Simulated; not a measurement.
# How AsPb (model structure) absorbs and reflects light

What colour and refractive index does AsPb (model structure) have at this level of theory? The cell was made here by substitution or stacking, whether or not such a phase is known. It was built so: All Sb replaced by As and Sn replaced by Pb in the Pm-3m structure of SnSb.

Method: DFT, PBE, plane-wave PAW, default files, scalar-relativistic, independent-particle optical response without local fields.

Report form: the programs' logs are mostly left out.

### 1. The structure

It takes space group Pm-3m (No. 221, cubic). The conventional cell has a = 3.355 Å, b = 3.355 Å, c = 3.355 Å, α = 90.00°, β = 90.00°, γ = 90.00°. Pb has 8 As at 2.91 Å nearest. As has 8 Pb at 2.91 Å nearest. All Sb replaced by As and Sn replaced by Pb in the Pm-3m structure of SnSb. Farther neighbours are not listed.

### 2. Relaxation

The structure was built or cut out here, so it is relaxed before any spectrum is computed.

This step: DFT, PBE, plane-wave PAW, default files, scalar-relativistic, relaxation.

Input file input.yaml:

```yaml
crystal:
  lattice:
    - [3.35461367, 0.0, 0.0]
    - [0.0, 3.35461367, 0.0]
    - [0.0, 0.0, 3.35461367]
  atoms:
    - { symbol: Pb, position: [0.5, 0.5, 0.5] }
    - { symbol: As, position: [0.0, 0.0, 0.0] }
kpoints:
  mp_grid: { grid: [7, 7, 7] }
scf:
  occupations: { method: fermi_dirac, width: 0.05 }
hamiltonian:
  xc: pbe
  pseudopotentials: { kind: paw }
output:
  forces: true
  stress: true
relax:
  f_tol: 0.02
  max_steps: 50
  cell: {}
```

The run is started by

```sh
dft run input.yaml --threads 2 --pin off --max-ram 5120MiB --backend cpu --events-out ev --progress --plain --runs-dir out
```

It took 4.7 s on 2 threads of Arm Neoverse V2, shared host; peak memory 0.32 GiB.

Step by step:

| step | energy less that of the first step (eV) | largest force component (eV/Å) | pressure (GPa) | volume (Å³) |
| --- | --- | --- | --- | --- |
| 1 | 0.0000 | 0.0000 | 33.33 | 37.75 |
| 2 | -0.7901 | 0.0000 | 12.86 | 43.55 |
| 3 | -1.0218 | 0.0000 | 3.96 | 48.18 |
| 4 | -1.0559 | 0.0000 | 0.77 | 50.57 |
| 5 | -1.0574 | 0.0000 | 0.01 | 51.23 |
| 6* | -1.0659 | 0.0000 | 0.34 | 51.23 |
| 7 | -1.0662 | 0.0000 | 0.04 | 51.53 |
| 8* | -1.0663 | 0.0000 | 0.04 | 51.53 |

Relaxation steps marked * repeat the geometry before them on a plane-wave basis chosen anew for their cell, so energy and pressure can jump there.

The run keeps the 48 symmetry operations that it works with, so distortions that break them were not tested.

| conventional cell, symmetrised | before | after | change |
| --- | --- | --- | --- |
| a (Å) | 3.355 | 3.721 | +10.9 % |
| b (Å) | 3.355 | 3.721 | +10.9 % |
| c (Å) | 3.355 | 3.721 | +10.9 % |
| volume (Å³/atom) | 18.88 | 25.77 | +36.5 % |

Final coordinates:

```xyz
2
Lattice="3.7213 0.0000 0.0000 0.0000 3.7213 0.0000 0.0000 0.0000 3.7213" Properties=species:S:1:pos:R:3 pbc="T T T"
Pb    1.8606    1.8606    1.8606
As    0.0000    0.0000    0.0000
```

The relaxation ends with a pressure of 0.04 GPa.

### 3. Ground state and bands

First the ground state: is it a metal or has it a gap?

This step: DFT, PBE, plane-wave PAW, default files, scalar-relativistic, ground state.

Input file input.yaml:

```yaml
crystal:
  lattice:
    - [3.7212628595, 0.0, 0.0]
    - [0.0, 3.7212628595, 0.0]
    - [0.0, 0.0, 3.7212628595]
  atoms:
    - { symbol: Pb, position: [0.5, 0.5, 0.5] }
    - { symbol: As, position: [0.0, 0.0, 0.0] }
kpoints:
  mp_grid: { grid: [6, 6, 6] }
  band_path:
    path:
      - [[0.0, 0.0, 0.0], [0.0, 0.5, 0.0], [0.5, 0.5, 0.0], [0.0, 0.0, 0.0], [0.5, 0.5, 0.5], [0.0, 0.5, 0.0]]
      - [[0.5, 0.5, 0.0], [0.5, 0.5, 0.5]]
    npoints: 11
scf:
  occupations: { method: fermi_dirac, width: 0.05 }
  n_extra_bands: 6
hamiltonian:
  xc: pbe
  pseudopotentials: { kind: paw }
output:
  forces: true
  stress: true
  populations: true
  write_bands: true
```

Wall time 1.7 s (2 threads); peak memory 0.31 GiB.

Numbers from this step:

```
free energy         : -16762.1512 eV
Fermi energy        : 10.60 eV
electrons           : 29
symmetry operations : 48
pressure            : -0.5936 GPa
volume              : 51.53 Å³
gap on the path     : 0 eV
```

There are states at the Fermi level within the smearing, so the occupations stay smeared and the carriers get a Drude term. The cell is left with a pressure of -0.6 GPa after its relaxation.

Electronic bands along the path, in eV, zero at the Fermi level; # counts the bands kept:

| point | #2 | #3 | #4 | #5 | #6 | #7 | #8 | #9 |
| --- | --- | --- | --- | --- | --- | --- | --- | --- |
| Γ | -5.94 | -1.15 | -1.15 | -1.15 | 4.67 | 4.67 | 6.92 | 6.92 |
| 0.45 of the way | -7.13 | -1.17 | -0.60 | -0.60 | 4.05 | 5.05 | 5.43 | 5.43 |
| X | -9.31 | 0.49 | 0.57 | 0.61 | 0.61 | 3.24 | 3.24 | 5.99 |
| 0.45 of the way | -8.81 | -2.58 | -1.94 | 0.76 | 3.04 | 3.82 | 4.06 | 7.74 |
| M | -7.63 | -4.60 | -4.60 | 0.99 | 4.79 | 4.79 | 5.01 | 6.96 |
| 0.45 of the way | -7.71 | -3.49 | -0.25 | 0.20 | 2.06 | 4.66 | 5.45 | 7.59 |
| Γ | -5.94 | -1.15 | -1.15 | -1.15 | 4.67 | 4.67 | 6.92 | 6.92 |
| 0.45 of the way | -7.48 | -2.46 | -2.46 | 0.10 | 3.56 | 3.56 | 4.04 | 8.66 |
| R | -6.42 | -2.08 | -2.08 | -2.08 | -1.04 | -1.04 | -1.04 | 15.27 |
| 0.45 of the way | -7.92 | -3.02 | -2.56 | -1.25 | 0.25 | 2.97 | 4.06 | 9.90 |
| X | -9.31 | 0.49 | 0.57 | 0.61 | 0.61 | 3.24 | 3.24 | 5.99 |
| jump to M | -7.63 | -4.60 | -4.60 | 0.99 | 4.79 | 4.79 | 5.01 | 6.96 |
| 0.55 of the way | -7.06 | -3.69 | -3.69 | -1.03 | 0.94 | 1.52 | 1.52 | 10.87 |
| R | -6.42 | -2.08 | -2.08 | -2.08 | -1.04 | -1.04 | -1.04 | 15.27 |

### 4. Spectrum

The spectrum is a sum over vertical transitions between filled and empty bands at the fixed density, so many empty bands are needed.

This step: DFT, PBE, plane-wave PAW, default files, scalar-relativistic, independent-particle optical response without local fields.

input.yaml, the sections that differ from step 3:

```yaml
kpoints:
  mp_grid: { grid: [8, 8, 8] }
scf:
  occupations: { method: fermi_dirac, width: 0.1 }
output:
  optics:
    e_range: [0, 25]
    de: 0.05
    sigma: 0.1
    drude_damping: 0.03
    nscf_kmesh: { grid: [11, 11, 11] }
    bands: auto
# crystal, hamiltonian: as in step 3
```

It took 54 s on 2 threads; peak memory 1.2 GiB.

Numbers from this step:

```
main peak of the optical conductivity above 1 eV, first axis : 3.013 eV
centre of weight of the strongest loss peak in the window    : 14.69 eV
Drude plasma energy, first axis                              : 8.458 eV
bands summed                                                 : 78
spectra valid up to                                          : 53.9984 eV
program's estimate of the k-sum error in Im epsilon          : 0.46 %
electrons in the f-sum                                       : 25.71
```

The Im ε, any direction has structure finer than the step of the table below, so its rows give means over 0.5 eV, whole bins alone (the curve runs from 0.3 to 25 eV). Peaks (eV: height): 3.00: 29.5.

The Im ε, any direction by photon energy; means over each step:

photon energy (eV), Im ε, any direction and a bar:
```
      1.0         31 ##############################
      1.5         16 ################
      2.0         19 ##################
      2.5         12 ############
      3.0         24 #######################
      3.5         13 ############
      4.0          8 #######
      4.5          5 #####
      5.0          3 ###
      5.5          4 ###
      6.0          3 ###
      6.5          2 ##
      7.0          2 ##
      7.5          2 ##
      8.0          1 #
      8.5          1 #
      9.0          1 #
      9.5          1 #
     10.0          1 #
     10.5          1 #
     11.0          1 #
     11.5          1 #
     12.0          1 #
     12.5          1 #
     13.0          1 
     13.5          0 
     14.0          0 
     14.5          0 
     15.0          0 
     15.5          0 
     16.0          0 
     16.5          0 
     17.0          0 
     17.5          0 
     18.0          0 
     18.5          0 
     19.0          0 
     19.5          1 
     20.0          0 
     20.5          1 
     21.0          1 
     21.5          1 
     22.0          1 
     22.5          0 
     23.0          0 
     23.5          0 
     24.0          0 
     24.5          0
```

Table of Re ε, any direction by photon energy:

photon energy (eV), Re ε, any direction and a bar from the least value:
```
        1        -78 
        2        -14 ########################
        3         -5 ############################
        4        -11 ##########################
        5         -6 ###########################
        6         -5 ############################
        7         -3 #############################
        8         -2 #############################
        9         -2 #############################
       10         -1 #############################
       11         -1 #############################
       12          0 ##############################
       13          0 ##############################
       14          0 ##############################
       15          0 ##############################
       16          0 ##############################
       17          1 ##############################
       18          1 ##############################
       19          1 ##############################
       20          1 ##############################
       21          1 ##############################
       22          0 ##############################
       23          1 ##############################
       24          1 ##############################
       25          1 ##############################
```

Values under 1 per cm are given as 1. The absorption coefficient, any direction by photon energy:

| photon energy (eV) | absorption coefficient, any direction (1/cm) |
| --- | --- |
| 1.00 | 9.1e5 |
| 2.00 | 8.9e5 |
| 3.00 | 1.3e6 |
| 4.00 | 1.4e6 |
| 5.00 | 1.3e6 |
| 6.00 | 1.4e6 |
| 7.00 | 1.3e6 |
| 8.00 | 1.2e6 |
| 9.00 | 1.2e6 |
| 10.00 | 9.6e5 |
| 11.00 | 1.1e6 |
| 12.00 | 9.9e5 |
| 13.00 | 9.5e5 |
| 14.00 | 7.4e5 |
| 15.00 | 4.5e5 |
| 16.00 | 2.8e5 |
| 17.00 | 3.5e5 |
| 18.00 | 3.1e5 |
| 19.00 | 4.7e5 |
| 20.00 | 5.5e5 |
| 21.00 | 6.1e5 |
| 22.00 | 8.0e5 |
| 23.00 | 2.9e5 |
| 24.00 | 2.1e5 |
| 25.00 | 1.7e5 |

The loss function −Im 1/ε at q → 0, any direction has structure finer than the step of the table below, so its rows give means over 1 eV, whole bins alone (the curve runs from 0.3 to 25 eV). Peaks (eV: height): 14.6: 3.32, 22.4: 1.48.

The loss function −Im 1/ε at q → 0, any direction by energy loss; means over each step:

| energy loss (eV) | loss function −Im 1/ε at q → 0, any direction |
| --- | --- |
| 1 | 0.00598 |
| 2 | 0.0353 |
| 3 | 0.0464 |
| 4 | 0.0422 |
| 5 | 0.0775 |
| 6 | 0.115 |
| 7 | 0.149 |
| 8 | 0.217 |
| 9 | 0.316 |
| 10 | 0.673 |
| 11 | 0.733 |
| 12 | 0.921 |
| 13 | 1.21 |
| 14 | 2.39 |
| 15 | 2.94 |
| 16 | 1.35 |
| 17 | 0.696 |
| 18 | 0.616 |
| 19 | 0.542 |
| 20 | 0.653 |
| 21 | 0.753 |
| 22 | 1.11 |
| 23 | 0.681 |
| 24 | 0.308 |

The reflectivity at normal incidence, any direction by photon energy; read off at these points:

| photon energy (eV) | reflectivity at normal incidence, any direction (%) |
| --- | --- |
| 1.0 | 93.1 |
| 2.0 | 69.7 |
| 3.0 | 62.9 |
| 3.4 | 75.2 |
| 4.0 | 73.9 |
| 5.0 | 72.9 |
| 6.0 | 65.4 |
| 7.0 | 63.5 |
| 8.0 | 57.0 |
| 9.0 | 59.1 |
| 10.0 | 37.1 |
| 11.0 | 34.5 |
| 12.0 | 28.9 |
| 12.7 | 37.0 |
| 13.0 | 34.0 |
| 14.0 | 33.2 |
| 15.0 | 17.0 |
| 16.0 | 6.97 |
| 17.0 | 2.36 |
| 18.0 | 2.00 |
| 19.0 | 1.79 |
| 20.0 | 2.32 |
| 21.0 | 2.85 |
| 22.0 | 5.65 |
| 23.0 | 2.89 |
| 24.0 | 1.19 |
| 25.0 | 0.615 |

At chosen wavelengths:

| wavelength (nm) | n | k | R (%) | 1/α |
| --- | --- | --- | --- | --- |
| 1550 | 2.42 | 10.752 | 92.4 | 11 nm |
| 1064 | 1.16 | 7.383 | 92.2 | 11 nm |
| 800 | 1.78 | 4.858 | 77.3 | 13 nm |
| 633 | 2.27 | 4.372 | 69.6 | 12 nm |
| 450 | 2.74 | 2.421 | 44.8 | 15 nm |
| 308 | 1.05 | 3.455 | 73.9 | 7.1 nm |
| 193 | 0.62 | 2.027 | 63.1 | 7.6 nm |

A polished face would reflect 68 % of daylight and look yellow-green (CIE x = 0.336, y = 0.365 under D65).

### 5. Results

| Property | Result |
| --- | --- |
| gap on the path | 0 eV |
| main peak of the optical conductivity above 1 eV, first axis | 3.01 eV |
| Drude plasma energy, first axis | 8.46 eV |
| centre of weight of the strongest loss peak in the window, first axis | 14.7 eV |

What this shows: At this level (PBE, independent particles) AsPb is a metal with a Drude plasma energy of 8.5 eV; it reflects 70 % at 550 nm. The cell grew by 36.5 % in volume. Along x the bare Drude plasma energy is 8.5 eV; Re ε first rises through zero at 2.72 eV, far lower, because interband transitions screen the carriers. Im ε is 12 there, so the loss peak at that energy is weak. The strongest loss structure up to 25 eV has its centre of weight at 14.7 eV; a free-electron gas of the 25.7 electrons in the f-sum would put its plasmon at 26.2 eV. A polished face would reflect 68 % of daylight and look yellow-green (CIE x = 0.336, y = 0.365 under D65). In the base run ε includes the program's bounded estimate of what the bands above those summed add. The carriers' damping of 0.03 eV is typed, not computed; at 0.8 eV the carriers give 8 % of Im ε along the first axis; the rest comes from the sum over bands, which at low energy also holds close bands and the noise of the mesh. Spin-orbit coupling is left out although heavy atoms are present. The cell grew by 37 % in the relaxation, which can come from the guessed start or, where layers or molecules are weakly bound, from the missing dispersion term; a larger cell lowers ε. The Fermi-Dirac width of 0.1 eV acts as an electron temperature of 1200 K in the carriers' term.

[Logs are printed without paths, hosts, clocks, repeated set-up lines and the standing remarks that a program may print on its own settings, such as how far it seeks lower states.]

[Hosts, paths, dates, database ids (printed as entryN), source tags and the programs' standing remarks are cut or masked in the printed files.]
